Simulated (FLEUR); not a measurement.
# NaFeAs: a list in the functional

Two starts of NaFeAs are run at each set of the functional. What moves?

Program: FLEUR MaX-R8.1. Level of theory: several functionals; all-electron FLAPW, Dirac cores, scalar-relativistic bands. Results are calculated unless marked as measured.

This is a report of a sequence of runs, with most program output left out.

## Step 1: Starting point

It takes space group P4/nmm (No. 129, tetragonal). Conventional cell: a = 3.877 Å, b = 3.877 Å, c = 7.322 Å, α = 90.00°, β = 90.00°, γ = 90.00°. Nearest to Na lie 5 As at 2.94 to 3.14 Å and 4 Fe at 3.26 Å. Fe has 4 As at 2.49 Å and 4 Fe at 2.74 Å and 4 Na at 3.26 Å nearest. Nearest to As lie 4 Fe at 2.49 Å and 5 Na at 2.94 to 3.14 Å. Farther neighbours are not listed.

As a file:

```xyz
6
Lattice="3.8768 0.0000 0.0000 0.0000 3.8768 0.0000 0.0000 0.0000 7.3222" Properties=species:S:1:pos:R:3 pbc="T T T"
Na    0.0000    1.9384    2.6154
Na    1.9384    0.0000    4.7068
Fe    0.0000    0.0000    0.0000
Fe    1.9384    1.9384    0.0000
As    1.9384    0.0000    1.5649
As    0.0000    1.9384    5.7573
```

The cell comes from a database of computed structures and need not be the stable phase.

## Step 2: Set 1 (LDA (VWN)), start ferro ++

Each set takes another functional on the same cell and mesh.

inpgen writes inp.xml from crystal.txt; cutoffs, mixing, functional, smearing and local orbitals are then set in the file. The k list default-1 (kpts.xml, not shown) is a Γ-centred 8×8×4 mesh; where the ranks do not divide the number of points, some are split in two of half the weight.

File inp.xml:

```
<?xml version="1.0" encoding="UTF-8" standalone="no"?>
<fleurInput fleurInputVersion="0.39">
   <comment>
      NaFeAs
   </comment>
   <calculationSetup>
      <cutoffs Kmax="3.6" Gmax="10.8" GmaxXC="10.8" numbands="0"/>
      <scfLoop itmax="90" minDistance="0.00002" maxIterBroyd="15" imix="Anderson" alpha="0.05" precondParam="0.0" spinf="2.0" sdNocoIR="T"/>
      <coreElectrons ctail="T" frcor="F" kcrel="0" coretail_lmax="0"/>
      <xcFunctional name="vwn" relativisticCorrections="F"/>
      <magnetism jspins="2"/>
      <soc l_soc="F" theta="0.0" phi="0.0" spav="F"/>
      <expertModes spex="0" secvar="F"/>
      <geometryOptimization l_f="F" forcealpha="1.0" forcemix="BFGS" epsdisp="0.00001" epsforce="0.00001"/>
      <ldaU l_linMix="F" mixParam="0.05" spinf="1.0"/>
   </calculationSetup>
   <cell>
      <bzIntegration valenceElectrons="80.0" mode="hist" fermiSmearingEnergy="0.00110248">
         <kPointListSelection listName="default-1"/>
         <xi:include xmlns:xi="http://www.w3.org/2001/XInclude" href="kpts.xml"> </xi:include>
      </bzIntegration>
      <xi:include xmlns:xi="http://www.w3.org/2001/XInclude" href="sym.xml"> </xi:include>
      <bulkLattice scale="1.0">
         <bravaisMatrix>
            <row-1>    7.3260292394899773     0.0000000000000000     0.0000000000000000</row-1>
            <row-2>    0.0000000000000000     7.3260292394899773     0.0000000000000000</row-2>
            <row-3>    0.0000000000000000     0.0000000000000000    13.8368888134948911</row-3>
         </bravaisMatrix>
      </bulkLattice>
   </cell>
   <atomSpecies>
      <species name="Sodium (Na)" element="Na" atomicNumber="11">
         <mtSphere radius="2.8" gridPoints="925" logIncrement="0.012"/>
         <atomicCutoffs lmax="10" lnonsphr="8"/>
         <electronConfig flipSpins="F">
            <coreConfig>(1s1/2)</coreConfig>
            <valenceConfig>(2s1/2) (2p1/2) (2p3/2) (3s1/2)</valenceConfig>
            <stateOccupation state="(3s1/2)" spinUp="0.500000" spinDown="0.500000"/>
         </electronConfig>
         <energyParameters s="3" p="3" d="3" f="4"/>
         <lo type="SCLO" l="0" n="2" eDeriv="0"/>
         <lo type="SCLO" l="1" n="2" eDeriv="0"/>
      </species>
      <species name="Iron (Fe) 2.801" element="Fe" atomicNumber="26">
         <mtSphere radius="2.3" gridPoints="761" logIncrement="0.016"/>
         <atomicCutoffs lmax="8" lnonsphr="6"/>
         <electronConfig flipSpins="F">
            <coreConfig>(1s1/2) (2s1/2) (2p1/2) (2p3/2)</coreConfig>
            <valenceConfig>(3s1/2) (3p1/2) (3p3/2) (4s1/2) (3d3/2) (3d5/2)</valenceConfig>
            <stateOccupation state="(3d3/2)" spinUp="1.4005" spinDown="0.9995"/>
            <stateOccupation state="(3d5/2)" spinUp="3.0" spinDown="0.6"/>
         </electronConfig>
         <energyParameters s="4" p="4" d="3" f="4"/>
         <lo type="SCLO" l="0" n="3" eDeriv="0"/>
         <lo type="SCLO" l="1" n="3" eDeriv="0"/>
      </species>
      <species name="Arsenic (As)" element="As" atomicNumber="33">
         <mtSphere radius="2.3" gridPoints="761" logIncrement="0.016"/>
         <atomicCutoffs lmax="8" lnonsphr="6"/>
         <electronConfig flipSpins="F">
            <coreConfig>(1s1/2) (2s1/2) (2p1/2) (2p3/2) (3s1/2) (3p1/2) (3p3/2)</coreConfig>
            <valenceConfig>(4s1/2) (3d3/2) (3d5/2) (4p1/2) (4p3/2)</valenceConfig>
            <stateOccupation state="(4p1/2)" spinUp="0.500000" spinDown="0.500000"/>
            <stateOccupation state="(4p3/2)" spinUp="1.000000" spinDown="1.000000"/>
         </electronConfig>
         <energyParameters s="4" p="4" d="3" f="4"/>
      </species>
   </atomSpecies>
   <atomGroups>
      <atomGroup species="Sodium (Na)">
         <relPos label="                   1">-1.000/4.000 1.000/4.000 .3571843000</relPos>
         <relPos label="                   2">1.000/4.000 -1.000/4.000 -.3571843000</relPos>
         <force calculate="T" relaxXYZ="TTT"/>
      </atomGroup>
      <atomGroup species="Iron (Fe) 2.801">
         <relPos label="                   3">-1.000/4.000 -1.000/4.000 .0000000000</relPos>
         <relPos label="                   4">1.000/4.000 1.000/4.000 .0000000000</relPos>
         <force calculate="T" relaxXYZ="TTT"/>
      </atomGroup>
      <atomGroup species="Arsenic (As)">
         <relPos label="                   5">1.000/4.000 -1.000/4.000 .2137191700</relPos>
         <relPos label="                   6">-1.000/4.000 1.000/4.000 -.2137191700</relPos>
         <force calculate="T" relaxXYZ="TTT"/>
      </atomGroup>
   </atomGroups>
   <output dos="F" band="F" slice="F">
      <bandDOS minEnergy="-.5*Htr" maxEnergy="0.5*Htr" sigma="0.015" storeEVData="T"/>
      <plotting iplot="0" polar="F">
         <plot TwoD="T" vec1="  1.0  0.0  0.0" vec2="  0.0  1.0  0.0" vec3="  0.0  0.0  1.0" zero="  0.0  0.0  0.0" file="plot"/>
      </plotting>
      <moessbauerParams electricFieldGradient="F" isomerShift="F" coreHyperfine="F" valenceHyperfine="F"/>
   </output>
</fleurInput>
```

File crystal.txt:

```
NaFeAs
&input film=F cartesian=F /
3.87676772000  0.00000000000  0.00000000000
0.00000000000  3.87676772000  0.00000000000
0.00000000000  0.00000000000  7.32216623000
1.8897261246
1.0 1.0 1.0

6
11 0.00000000000  0.50000000000  0.35718430000
11 0.50000000000  0.00000000000  0.64281570000
26 0.00000000000  0.00000000000  0.00000000000 : 2.801
26 0.50000000000  0.50000000000  0.00000000000 : 2.801
33 0.50000000000  0.00000000000  0.21371917000
33 0.00000000000  0.50000000000  0.78628083000

&kpt div1=8 div2=8 div3=4 gamma=T /
```

The run is started by

```console
> OMP_NUM_THREADS=1 inpgen -f crystal.txt > inpgen.log  # inp.xml is then edited as shown
> OMP_NUM_THREADS=1 mpirun -n 4 fleur_MPI > fleur.log
```

The job ended after 3.5 min (4 MPI ranks of Arm Neoverse N1, shared host; peak memory 0.36 GiB; 14 min of CPU time).

Spin moment in the muffin-tin sphere by atom:

```tsv
atom	spin moment in the muffin-tin sphere (μB)
Na1	0.02
Na2	0.02
Fe3	2.37
Fe4	2.37
As5	-0.05
As6	-0.05
```

This step gave:

* free energy: -200841.5740 eV
* program's band gap on this mesh (in a metal only a level spacing): 0 eV
* magnetization: 4.787 μB
* final state: ferromagnetic

After 28 cycles the largest moment stands at 2.37 μB.

## Step 3: Set 1 (LDA (VWN)), start antiferro +-

The second start gives the energy difference between the two end states, the quantity that is followed from set to set.

inp.xml, as its differences from that of step 2:

```diff
@@ -56,2 +56,15 @@
       </species>
+      <species name="Iron (Fe) -2.801" element="Fe" atomicNumber="26">
+         <mtSphere radius="2.3" gridPoints="761" logIncrement="0.016"/>
+         <atomicCutoffs lmax="8" lnonsphr="6"/>
+         <electronConfig flipSpins="F">
+            <coreConfig>(1s1/2) (2s1/2) (2p1/2) (2p3/2)</coreConfig>
+            <valenceConfig>(3s1/2) (3p1/2) (3p3/2) (4s1/2) (3d3/2) (3d5/2)</valenceConfig>
+            <stateOccupation state="(3d3/2)" spinUp="0.9995" spinDown="1.4005"/>
+            <stateOccupation state="(3d5/2)" spinUp="0.6" spinDown="3.0"/>
+         </electronConfig>
+         <energyParameters s="4" p="4" d="3" f="4"/>
+         <lo type="SCLO" l="0" n="3" eDeriv="0"/>
+         <lo type="SCLO" l="1" n="3" eDeriv="0"/>
+      </species>
       <species name="Arsenic (As)" element="As" atomicNumber="33">
@@ -70,4 +83,4 @@
       <atomGroup species="Sodium (Na)">
-         <relPos label="                   1">-1.000/4.000 1.000/4.000 .3571843000</relPos>
-         <relPos label="                   2">1.000/4.000 -1.000/4.000 -.3571843000</relPos>
+         <relPos label="                   1">.0000000000 1.000/2.000 .3571843000</relPos>
+         <relPos label="                   2">1.000/2.000 .0000000000 -.3571843000</relPos>
          <force calculate="T" relaxXYZ="TTT"/>
@@ -75,4 +88,7 @@
       <atomGroup species="Iron (Fe) 2.801">
-         <relPos label="                   3">-1.000/4.000 -1.000/4.000 .0000000000</relPos>
-         <relPos label="                   4">1.000/4.000 1.000/4.000 .0000000000</relPos>
+         <relPos label="                   3">.0000000000 .0000000000 .0000000000</relPos>
+         <force calculate="T" relaxXYZ="TTT"/>
+      </atomGroup>
+      <atomGroup species="Iron (Fe) -2.801">
+         <relPos label="                   4">1.000/2.000 1.000/2.000 .0000000000</relPos>
          <force calculate="T" relaxXYZ="TTT"/>
@@ -80,4 +96,4 @@
       <atomGroup species="Arsenic (As)">
-         <relPos label="                   5">1.000/4.000 -1.000/4.000 .2137191700</relPos>
-         <relPos label="                   6">-1.000/4.000 1.000/4.000 -.2137191700</relPos>
+         <relPos label="                   5">1.000/2.000 .0000000000 .2137191700</relPos>
+         <relPos label="                   6">.0000000000 1.000/2.000 -.2137191700</relPos>
          <force calculate="T" relaxXYZ="TTT"/>
```

crystal.txt, as its differences from that of step 2:

```diff
@@ -12,3 +12,3 @@
 26 0.00000000000  0.00000000000  0.00000000000 : 2.801
-26 0.50000000000  0.50000000000  0.00000000000 : 2.801
+26 0.50000000000  0.50000000000  0.00000000000 : -2.801
 33 0.50000000000  0.00000000000  0.21371917000
```

It took 9.6 min on 4 MPI ranks; peak memory 0.49 GiB; 38 min of CPU time.

Spin moment in the muffin-tin sphere by atom:

```tsv
atom	spin moment in the muffin-tin sphere (μB)
Na1	0.00
Na2	0.00
Fe3	2.11
Fe4	-2.11
As5	0.00
As6	0.00
```

Numbers from this step:

| Quantity | Value |
| --- | --- |
| free energy | -200841.7085 eV |
| program's band gap on this mesh (in a metal only a level spacing) | 0.001798 eV |
| magnetization | 0 μB |
| final state | antiferromagnetic |

This start lies -67.3 meV a seeded atom from the first; its largest moment is 2.11 μB.

## Step 4: Set 2 (PBE), start ferro ++

inp.xml, as its differences from that of step 3:

```diff
@@ -9,3 +9,3 @@
       <coreElectrons ctail="T" frcor="F" kcrel="0" coretail_lmax="0"/>
-      <xcFunctional name="vwn" relativisticCorrections="F"/>
+      <xcFunctional name="pbe" relativisticCorrections="F"/>
       <magnetism jspins="2"/>
@@ -56,15 +56,2 @@
       </species>
-      <species name="Iron (Fe) -2.801" element="Fe" atomicNumber="26">
-         <mtSphere radius="2.3" gridPoints="761" logIncrement="0.016"/>
-         <atomicCutoffs lmax="8" lnonsphr="6"/>
-         <electronConfig flipSpins="F">
-            <coreConfig>(1s1/2) (2s1/2) (2p1/2) (2p3/2)</coreConfig>
-            <valenceConfig>(3s1/2) (3p1/2) (3p3/2) (4s1/2) (3d3/2) (3d5/2)</valenceConfig>
-            <stateOccupation state="(3d3/2)" spinUp="0.9995" spinDown="1.4005"/>
-            <stateOccupation state="(3d5/2)" spinUp="0.6" spinDown="3.0"/>
-         </electronConfig>
-         <energyParameters s="4" p="4" d="3" f="4"/>
-         <lo type="SCLO" l="0" n="3" eDeriv="0"/>
-         <lo type="SCLO" l="1" n="3" eDeriv="0"/>
-      </species>
       <species name="Arsenic (As)" element="As" atomicNumber="33">
@@ -83,4 +70,4 @@
       <atomGroup species="Sodium (Na)">
-         <relPos label="                   1">.0000000000 1.000/2.000 .3571843000</relPos>
-         <relPos label="                   2">1.000/2.000 .0000000000 -.3571843000</relPos>
+         <relPos label="                   1">-1.000/4.000 1.000/4.000 .3571843000</relPos>
+         <relPos label="                   2">1.000/4.000 -1.000/4.000 -.3571843000</relPos>
          <force calculate="T" relaxXYZ="TTT"/>
@@ -88,7 +75,4 @@
       <atomGroup species="Iron (Fe) 2.801">
-         <relPos label="                   3">.0000000000 .0000000000 .0000000000</relPos>
-         <force calculate="T" relaxXYZ="TTT"/>
-      </atomGroup>
-      <atomGroup species="Iron (Fe) -2.801">
-         <relPos label="                   4">1.000/2.000 1.000/2.000 .0000000000</relPos>
+         <relPos label="                   3">-1.000/4.000 -1.000/4.000 .0000000000</relPos>
+         <relPos label="                   4">1.000/4.000 1.000/4.000 .0000000000</relPos>
          <force calculate="T" relaxXYZ="TTT"/>
@@ -96,4 +80,4 @@
       <atomGroup species="Arsenic (As)">
-         <relPos label="                   5">1.000/2.000 .0000000000 .2137191700</relPos>
-         <relPos label="                   6">.0000000000 1.000/2.000 -.2137191700</relPos>
+         <relPos label="                   5">1.000/4.000 -1.000/4.000 .2137191700</relPos>
+         <relPos label="                   6">-1.000/4.000 1.000/4.000 -.2137191700</relPos>
          <force calculate="T" relaxXYZ="TTT"/>
```

crystal.txt, as its differences from that of step 3:

```diff
@@ -12,3 +12,3 @@
 26 0.00000000000  0.00000000000  0.00000000000 : 2.801
-26 0.50000000000  0.50000000000  0.00000000000 : -2.801
+26 0.50000000000  0.50000000000  0.00000000000 : 2.801
 33 0.50000000000  0.00000000000  0.21371917000
```

It took 3.4 min on 4 MPI ranks; peak memory 0.37 GiB.

This step gave:

| Item | Value |
| --- | --- |
| free energy | -201165.4250 eV |
| program's band gap on this mesh (in a metal only a level spacing) | 0.01586 eV |
| magnetization | 4.941 μB |
| final state | ferromagnetic, with opposed induced moments |
| largest moment | 2.479 μB |

The largest moment moves by +0.11 μB from set 1, at 0.98 times its CPU time.

## Step 5: Set 2 (PBE), start antiferro +-

inp.xml, as its differences from that of step 4:

```diff
@@ -56,2 +56,15 @@
       </species>
+      <species name="Iron (Fe) -2.801" element="Fe" atomicNumber="26">
+         <mtSphere radius="2.3" gridPoints="761" logIncrement="0.016"/>
+         <atomicCutoffs lmax="8" lnonsphr="6"/>
+         <electronConfig flipSpins="F">
+            <coreConfig>(1s1/2) (2s1/2) (2p1/2) (2p3/2)</coreConfig>
+            <valenceConfig>(3s1/2) (3p1/2) (3p3/2) (4s1/2) (3d3/2) (3d5/2)</valenceConfig>
+            <stateOccupation state="(3d3/2)" spinUp="0.9995" spinDown="1.4005"/>
+            <stateOccupation state="(3d5/2)" spinUp="0.6" spinDown="3.0"/>
+         </electronConfig>
+         <energyParameters s="4" p="4" d="3" f="4"/>
+         <lo type="SCLO" l="0" n="3" eDeriv="0"/>
+         <lo type="SCLO" l="1" n="3" eDeriv="0"/>
+      </species>
       <species name="Arsenic (As)" element="As" atomicNumber="33">
@@ -70,4 +83,4 @@
       <atomGroup species="Sodium (Na)">
-         <relPos label="                   1">-1.000/4.000 1.000/4.000 .3571843000</relPos>
-         <relPos label="                   2">1.000/4.000 -1.000/4.000 -.3571843000</relPos>
+         <relPos label="                   1">.0000000000 1.000/2.000 .3571843000</relPos>
+         <relPos label="                   2">1.000/2.000 .0000000000 -.3571843000</relPos>
          <force calculate="T" relaxXYZ="TTT"/>
@@ -75,4 +88,7 @@
       <atomGroup species="Iron (Fe) 2.801">
-         <relPos label="                   3">-1.000/4.000 -1.000/4.000 .0000000000</relPos>
-         <relPos label="                   4">1.000/4.000 1.000/4.000 .0000000000</relPos>
+         <relPos label="                   3">.0000000000 .0000000000 .0000000000</relPos>
+         <force calculate="T" relaxXYZ="TTT"/>
+      </atomGroup>
+      <atomGroup species="Iron (Fe) -2.801">
+         <relPos label="                   4">1.000/2.000 1.000/2.000 .0000000000</relPos>
          <force calculate="T" relaxXYZ="TTT"/>
@@ -80,4 +96,4 @@
       <atomGroup species="Arsenic (As)">
-         <relPos label="                   5">1.000/4.000 -1.000/4.000 .2137191700</relPos>
-         <relPos label="                   6">-1.000/4.000 1.000/4.000 -.2137191700</relPos>
+         <relPos label="                   5">1.000/2.000 .0000000000 .2137191700</relPos>
+         <relPos label="                   6">.0000000000 1.000/2.000 -.2137191700</relPos>
          <force calculate="T" relaxXYZ="TTT"/>
```

crystal.txt, as its differences from that of step 4:

```diff
@@ -12,3 +12,3 @@
 26 0.00000000000  0.00000000000  0.00000000000 : 2.801
-26 0.50000000000  0.50000000000  0.00000000000 : 2.801
+26 0.50000000000  0.50000000000  0.00000000000 : -2.801
 33 0.50000000000  0.00000000000  0.21371917000
```

Wall time 11 min (4 MPI ranks); peak memory 0.5 GiB; 44 min of CPU time.

Read from the output:

- free energy: -201165.5186 eV
- program's band gap on this mesh (in a metal only a level spacing): 0.003928 eV
- magnetization: 0 μB
- final state: antiferromagnetic
- largest moment: 2.281 μB

This start lies -46.8 meV a seeded atom from the first, a change of +20.5 meV since set 1; its largest moment is 2.28 μB.

## Step 6: Set 3 (PBEsol), start ferro ++

inp.xml, as its differences from that of step 5:

```diff
@@ -9,3 +9,3 @@
       <coreElectrons ctail="T" frcor="F" kcrel="0" coretail_lmax="0"/>
-      <xcFunctional name="pbe" relativisticCorrections="F"/>
+      <xcFunctional name="PBEs" relativisticCorrections="F"/>
       <magnetism jspins="2"/>
@@ -56,15 +56,2 @@
       </species>
-      <species name="Iron (Fe) -2.801" element="Fe" atomicNumber="26">
-         <mtSphere radius="2.3" gridPoints="761" logIncrement="0.016"/>
-         <atomicCutoffs lmax="8" lnonsphr="6"/>
-         <electronConfig flipSpins="F">
-            <coreConfig>(1s1/2) (2s1/2) (2p1/2) (2p3/2)</coreConfig>
-            <valenceConfig>(3s1/2) (3p1/2) (3p3/2) (4s1/2) (3d3/2) (3d5/2)</valenceConfig>
-            <stateOccupation state="(3d3/2)" spinUp="0.9995" spinDown="1.4005"/>
-            <stateOccupation state="(3d5/2)" spinUp="0.6" spinDown="3.0"/>
-         </electronConfig>
-         <energyParameters s="4" p="4" d="3" f="4"/>
-         <lo type="SCLO" l="0" n="3" eDeriv="0"/>
-         <lo type="SCLO" l="1" n="3" eDeriv="0"/>
-      </species>
       <species name="Arsenic (As)" element="As" atomicNumber="33">
@@ -83,4 +70,4 @@
       <atomGroup species="Sodium (Na)">
-         <relPos label="                   1">.0000000000 1.000/2.000 .3571843000</relPos>
-         <relPos label="                   2">1.000/2.000 .0000000000 -.3571843000</relPos>
+         <relPos label="                   1">-1.000/4.000 1.000/4.000 .3571843000</relPos>
+         <relPos label="                   2">1.000/4.000 -1.000/4.000 -.3571843000</relPos>
          <force calculate="T" relaxXYZ="TTT"/>
@@ -88,7 +75,4 @@
       <atomGroup species="Iron (Fe) 2.801">
-         <relPos label="                   3">.0000000000 .0000000000 .0000000000</relPos>
-         <force calculate="T" relaxXYZ="TTT"/>
-      </atomGroup>
-      <atomGroup species="Iron (Fe) -2.801">
-         <relPos label="                   4">1.000/2.000 1.000/2.000 .0000000000</relPos>
+         <relPos label="                   3">-1.000/4.000 -1.000/4.000 .0000000000</relPos>
+         <relPos label="                   4">1.000/4.000 1.000/4.000 .0000000000</relPos>
          <force calculate="T" relaxXYZ="TTT"/>
@@ -96,4 +80,4 @@
       <atomGroup species="Arsenic (As)">
-         <relPos label="                   5">1.000/2.000 .0000000000 .2137191700</relPos>
-         <relPos label="                   6">.0000000000 1.000/2.000 -.2137191700</relPos>
+         <relPos label="                   5">1.000/4.000 -1.000/4.000 .2137191700</relPos>
+         <relPos label="                   6">-1.000/4.000 1.000/4.000 -.2137191700</relPos>
          <force calculate="T" relaxXYZ="TTT"/>
```

crystal.txt, as its differences from that of step 5:

```diff
@@ -12,3 +12,3 @@
 26 0.00000000000  0.00000000000  0.00000000000 : 2.801
-26 0.50000000000  0.50000000000  0.00000000000 : -2.801
+26 0.50000000000  0.50000000000  0.00000000000 : 2.801
 33 0.50000000000  0.00000000000  0.21371917000
```

It took 3.6 min on 4 MPI ranks; peak memory 0.36 GiB.

Read from the output:

```yaml
free_energy: -200994.6974 eV
program_s_band_gap_on_this_mesh_in_a_metal_only_a_level_spacing: 0.02193 eV
magnetization: 4.936 μB
final_state: ferromagnetic, with opposed induced moments
largest_moment: 2.466 μB
```

The largest moment moves by -0.01 μB from set 2, at 1.0 times its CPU time.

[end of part 1 of 3]

[Logs and program files are shortened in this print: banners, set-up blocks, solver, clock and traceback lines can be left out without a mark of their own.]

[Logs are printed without paths, hosts, clocks, repeated set-up lines and the standing remarks that a program may print on its own settings, such as how far it seeks lower states.]

[Hosts, paths, dates, database ids (printed as entryN), source tags and the programs' standing remarks are cut or masked in the printed files.]

[Where a cell is said to come from a database of computed structures, the database is the Materials Project.]
